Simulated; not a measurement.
# EuGe3Ir: parallel and opposed starts, part 2 of 2

Wanted: the moments of EuGe3Ir and the energy of each order that was tried.

Plane-wave spin-polarised DFT; first run at PBEsol; each input names its own settings.

So far, largest site moment (μB): step 2 (run 1 (ferro +)) 6.69; step 3 (order 2, typed as antiferro q=(0,0,1/2) +−) 6.70.

In doubt: couplings from runs with rigid moments are approximate, which bears on exchange couplings and what follows from them.

## (4) Start 3: antiferro q=(0,1/2,0) +−

Level of this step: PBEsol; plane-wave spin-polarised DFT, collinear, default PAW files, self-consistent single point.

The density is converged from the given moments; the state reached depends on that start.

This order needs a doubled cell of 10 atoms.

This run holds the same structure in another cell (b 5.973 → 11.946 Å, c 11.946 → 5.973 Å).

Input file input.yaml:

```yaml
crystal:
  lattice:
    - [-2.236154, 2.236154, 5.067373]
    - [4.472308, -4.472308, 10.134746]
    - [2.236154, 2.236154, -5.067373]
  atoms:
    - { symbol: Eu, position: [0.000351, 0.0001755, 0.0], spin: 7.0 }
    - { symbol: Eu, position: [0.000351, 0.5001755, 0.0], spin: -7.0 }
    - { symbol: Ge, position: [0.245076, 0.372538, 0.5] }
    - { symbol: Ge, position: [0.245076, 0.872538, 0.5] }
    - { symbol: Ge, position: [0.745076, 0.122538, 0.5] }
    - { symbol: Ge, position: [0.745076, 0.622538, 0.5] }
    - { symbol: Ge, position: [0.584381, 0.2921905, 0.0] }
    - { symbol: Ge, position: [0.584381, 0.7921905, 0.0] }
    - { symbol: Ir, position: [0.347716, 0.173858, 0.0] }
    - { symbol: Ir, position: [0.347716, 0.673858, 0.0] }
magnetization:
  spin_polarized: true
kpoints:
  mp_grid: { grid: [10, 5, 10] }
hamiltonian:
  xc: pbesol
scf:
  occupations: { method: fermi_dirac, width: 0.05 }
  lower_state_search: "off"
checkpoint:
  write: ground.run
  compress: false
  write_wavefunctions: false
  write_every: 100000
```

Command:

```console
dft run input.yaml --threads 4 --pin off --max-ram 8192MiB --backend cpu --events-out ev --progress --plain --runs-dir out
```

Numbers of over 12 decimals in the logs are rounded to 6 here.

The log of the run:

```text
[...]
Crystal: 10 atoms, lattice volume = 202.711 Å³
Basis set: ecut = 420 eV, 3953 PW (Γ)
Bands: 100, of which v1, the nominal top of the filled ones, is band 76 counted from 1 (75 counted from 0)
Symmetry: 2 space group operations
[...]
k-points: 141 of 500 (time reversal used)
[...]
Starting moments: Σ|m| = 14 μB on 2 of 10 sites
[...]
Free energy (F): -66454.377863 eV
[...]
Internal energy: -66454.327702 eV  (E = F + TS)
E sigma→0 (E₀):  -66454.352783 eV
Entropy (-TS):   -0.050161 eV (-5.016 meV/atom)
Fermi energy:    13.254184 eV
[...]
[key lines of the parts left out:]
SCF converged after 18 iterations
Magnetization: 0.0000 μB (76.0000 up, 76.0000 down)
```

Wall time 3.1 min (4 threads of Arm Neoverse V1, shared host); peak memory 3 GiB; 12 min of CPU time.

Site moment by atom:

```
atom  site moment (μB)
 Eu1              6.70
 Eu2             -6.70
 Ge3              0.00
 Ge4              0.00
 Ge5             -0.01
 Ge6              0.01
 Ge7              0.00
 Ge8              0.00
 Ir9              0.00
Ir10              0.00
```

The run ends antiferromagnetic, with moments up to 6.70 μB, 1.15 meV an atom below the first run in free energy.

## (5) Order 4, typed as antiferro q=(1/2,1/2,1/2) +−

A self-consistent run from these starting moments shows which magnetic state they lead to.

The cell is doubled to 10 atoms to hold this order.

This run holds the same structure in another cell (a 5.973 → 11.946 Å, b 11.946 → 10.135 Å, c 5.973 → 4.472 Å, α 136.0 → 90.0°, β 136.0 → 68.0°, γ 63.9 → 32.0°).

input.yaml, the sections that differ from step 4:

```yaml
crystal:
  lattice:
    - [-4.472308, 4.472308, 10.134746]
    - [0.0, 0.0, 10.134746]
    - [0.0, 4.472308, 0.0]
  atoms:
    - { symbol: Eu, position: [0.0, 0.000351, 0.0], spin: 7.0 }
    - { symbol: Eu, position: [0.5, 0.000351, 0.0], spin: -7.0 }
    - { symbol: Ge, position: [0.5, 0.745076, 0.5] }
    - { symbol: Ge, position: [0.0, 0.745076, 0.5] }
    - { symbol: Ge, position: [0.0, 0.245076, 0.5] }
    - { symbol: Ge, position: [0.5, 0.245076, 0.5] }
    - { symbol: Ge, position: [0.0, 0.584381, 0.0] }
    - { symbol: Ge, position: [0.5, 0.584381, 0.0] }
    - { symbol: Ir, position: [0.0, 0.347716, 0.0] }
    - { symbol: Ir, position: [0.5, 0.347716, 0.0] }
kpoints:
  mp_grid: { grid: [5, 10, 10] }
# magnetization, hamiltonian, scf, checkpoint: as in step 4
```

The log of the run:

```text
[...]
Free energy (F): -66454.376559 eV
[...]
Internal energy: -66454.324809 eV  (E = F + TS)
E sigma→0 (E₀):  -66454.350684 eV
Entropy (-TS):   -0.051750 eV (-5.175 meV/atom)
Fermi energy:    13.237735 eV
[...]
[key lines of the parts left out:]
SCF converged after 19 iterations
Magnetization: 0.0000 μB (76.0000 up, 76.0000 down)
```

It took 82 s on 4 threads; peak memory 1.7 GiB.

The run ends antiferromagnetic, with moments up to 6.70 μB, 1.02 meV an atom below the first run in free energy.

## (6) Energies of the orders

Lowest of the starts tried; no proof of the ground state. Ranking, by row:

```
                 typed order        final state  order kept  energy over the lowest (meV an atom)  energy (meV a magnetic atom)  largest moment (μB)  net moment (μB a cell)  atoms
    antiferro q=(0,1/2,0) +-  antiferromagnetic         yes                                     0                             0                6.699                       0     10
antiferro q=(1/2,1/2,1/2) +-  antiferromagnetic         yes                                  0.13                         0.652                6.696                       0     10
    antiferro q=(0,0,1/2) +-  antiferromagnetic         yes                                 0.681                         3.406                6.698                       0     10
                     ferro +      ferromagnetic         yes                                 1.146                         5.732                6.687                   6.738      5
```

## (7) Do the couplings give these energies?

Couplings from a run on the lowest state (rigid moments), the nearest shells, then any above a tenth of the largest J:

```
 pair  distance (Å)  mean J (meV)  range within the shell (meV)
Eu–Eu          4.47         0.139                         0.025
Eu–Eu          5.97       -0.0657                        0.0051
Eu–Eu          6.32        -0.423                             0
Eu–Eu          8.70        -0.131                             0
Eu–Eu          8.94        0.0324                             0
Eu–Eu         10.00       -0.0312                             0
Eu–Eu         10.13       -0.0274                             0
Eu–Eu         10.76       -0.0563                             0
```

With E = −Σ J e·e over ordered pairs, summed pair by pair out to 11.08 Å, the orders cost (meV a magnetic atom):

```
                 typed order  self-consistent  from the couplings
    antiferro q=(0,1/2,0) +-              0.0                 0.0
antiferro q=(1/2,1/2,1/2) +-              0.7                 0.6
    antiferro q=(0,0,1/2) +-              3.4                 3.5
                     ferro +              5.7                 6.8
```

## (8) Results

| Property | Result |
| --- | --- |
| lowest state found | antiferromagnetic (typed antiferro q=(0,1/2,0) +−) |
| largest site moment in that state | 6.70 μB |
| net moment a cell in that state | 0 μB |
| next state | antiferromagnetic, 0.652 meV a magnetic atom higher |

**Reading.** Of the runs that finished, the antiferromagnetic state from the start «antiferro q=(0,1/2,0) +−» lies lowest, with moments up to 6.70 μB, 0.65 meV a magnetic atom below the next, another antiferromagnetic state. The two lowest states lie so close that the mesh, the functional or spin–orbit coupling could swap them. The moments on Eu change by no more than 1 % between the orders, so they keep their size. A coupling run on the lowest state with moments reads a negative rotation (-2.3 meV a cell at q = (0.17, -0.50, -0.17) of its cell, a point of a coarse mesh), so another order, collinear or not, may lie lower; for orders in the ranking the self-consistent energies outweigh this reading. The couplings rank the orders as the self-consistent runs do; the largest miss is 1.05 meV, on an order at 5.73 meV. These are free energies at a smearing of 0.05 eV; extrapolated to zero width the step to the next state is 1.05 meV a magnetic atom.

Caveats: Only free energies at a smearing of 0.05 eV are compared; with states at the Fermi level the differences shift at zero width. Only 4 distinct collinear end states were compared; further patterns, canted and longer-period orders are not in the ranking. The cell is a computed entry of a database, at its computed volume; whether it is the phase that this substance takes at low temperature was not checked, so the results belong to this structure alone. The program's own search for lower states was off in the run that this rests on. Without a U the 4f levels lie too near the Fermi level, which distorts moments, couplings and any orbital moment. The 4f shell is half filled, so it carries no orbital moment to first order.

[Logs and program files are shortened in this print: banners, set-up blocks, solver, clock and traceback lines can be left out without a mark of their own.]

[Logs are printed without paths, hosts, clocks, repeated set-up lines and the standing remarks that a program may print on its own settings, such as how far it seeks lower states.]

[Hosts, paths, dates, database ids (printed as entryN), source tags and the programs' standing remarks are cut or masked in the printed files.]

[Where a cell is said to come from a database of computed structures, the database is the Materials Project.]
